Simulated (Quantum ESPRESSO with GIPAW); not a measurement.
# Strain and the 19F shielding in BaF2

GIPAW runs (PBEsol, plane-wave PAW from pslibrary 1.0.0 recipes, cutoffs 55 and 330 Ry, one 3×5×3 mesh for all shielding runs; Quantum ESPRESSO with GIPAW, a patched development version; no spin-orbit coupling, no macroscopic shape term) on BaF2, space group Pnma before straining. The cell below is strained equally along all axes, and the atoms are relaxed in pw.x at each strain, zero included.

```
CELL_PARAMETERS angstrom
6.71353 0.00000 0.00000
0.00000 4.05261 0.00000
0.00000 0.00000 7.97851
ATOMIC_POSITIONS crystal
Ba 0.74997 0.75000 0.38690
Ba 0.75003 0.25000 0.88690
Ba 0.25003 0.25000 0.61310
Ba 0.24997 0.75000 0.11310
F 0.52482 0.25000 0.16394
F 0.14050 0.25000 0.92800
F 0.85950 0.75000 0.07200
F 0.47518 0.75000 0.83606
F 0.35950 0.75000 0.42800
F 0.97518 0.75000 0.66394
F 0.64050 0.25000 0.57200
F 0.02482 0.25000 0.33606
```

The cell is a computed entry of the Materials Project; it need not be the form that is stable at ambient conditions.

The bonds are those of F(2) (atom 6; bound to Ba4). One row is withheld.

| strain (%) | mean bond (Å) | σ_iso Ba (ppm) | σ_iso F(1) (ppm) | σ_iso F(2) (ppm) | span F(2) (ppm) |
| --- | --- | --- | --- | --- | --- |
| -1.5 | 2.5827 | 5105.70 | 170.44 | 94.86 | 95.4 |
| -1.125 | 2.5922 | ? | ? | ? | ? |
| -0.75 | 2.6018 | 5137.61 | 173.64 | 100.47 | 92.4 |
| 0 | 2.6214 | 5167.54 | 175.67 | 106.58 | 88.8 |
| +0.75 | 2.6419 | 5194.40 | 175.15 | 112.80 | 86.3 |
| +1.5 | 2.6610 | 5218.48 | 173.62 | 118.80 | 80.8 |

**Task.** Fit σ_iso of F(2) against strain, judge whether a straight line is enough, and predict the withheld row at -1.125 %.

1. With n = 5: Σx = 0.000, Σy = 533.51, Σx² = 5.6250, Σxy = 45.157.

2. Slope b = (nΣxy − ΣxΣy)/(nΣx² − (Σx)²) = 8.03 ppm per %, intercept a = (Σy − bΣx)/n = 106.70 ppm.

3. Residuals (run less line), in the order of the table: +0.20, -0.21, -0.12, +0.08, +0.06 ppm. They show no clear bend at this precision, so the line is kept.

4. At -1.125 % (inside the fitted range) the line gives 97.67 ppm.

5. The run gives:

| strain (%) | mean bond (Å) | σ_iso Ba (ppm) | σ_iso F(1) (ppm) | σ_iso F(2) (ppm) | span F(2) (ppm) |
| --- | --- | --- | --- | --- | --- |
| -1.125 | 2.5922 | 5121.98 | 172.27 | 97.62 | 93.9 |

Prediction less run: the line misses by +0.05 ppm. Stretching by 1 % shields F(2) by about 8.0 ppm, or 3.1 ppm for 0.01 Å of mean bond length. The shift moves the opposite way, scaled by the slope of a reference line. Over the table σ of Ba goes from 5105.70 to 5218.48 ppm. Over the table σ of F(1) goes from 170.44 to 173.62 ppm, not steadily. Zero strain is the database's lattice with relaxed atoms, not this functional's rest cell, and neither cutoff nor mesh was tested for the slopes. The omitted shape term, common to all sites, changes with strain too. This build of gipaw.x prints that it is not audited and that its numbers are no references by themselves. The relaxations ran on cheaper settings and stop at small residual forces, which adds noise that small residuals can't be told from.

Measured cost of this study's runs, whether or not they are used above (PBEsol, BaF2, 12 atoms), all on 4 MPI ranks of Arm Neoverse V2, shared host:

| program | run | k-mesh | cutoff | runs | wall time |
| --- | --- | --- | --- | --- | --- |
| Quantum ESPRESSO's pw.x | SCF | 3×5×3 | 55 Ry | 7 | 48 to 61 s each |
| Quantum ESPRESSO's pw.x | relaxation of atoms | 3×4×2 | 50 Ry | 1 | 6.8 min |
| Quantum ESPRESSO's gipaw.x | NMR shieldings | 3×5×3 | 55 Ry | 6 | 9.7 to 10 min each |
| Quantum ESPRESSO's pw.x | relaxation of atoms | 3×5×3 | 50 Ry | 5 | 4.5 to 8.1 min each |

Each time is that of one step. Some steps read the files of earlier runs, which need not all be listed here.

[Banner, clock, file and message-heading lines were taken out of the pw.x and gipaw.x logs.]

[Logs are printed without paths, hosts, clocks, repeated set-up lines and the standing remarks that a program may print on its own settings, such as how far it seeks lower states.]

[Hosts, paths, dates, database ids (printed as entryN), source tags and the programs' standing remarks are cut or masked in the printed files.]

[This study's Quantum ESPRESSO runs used a patched development version (8.0dev).]
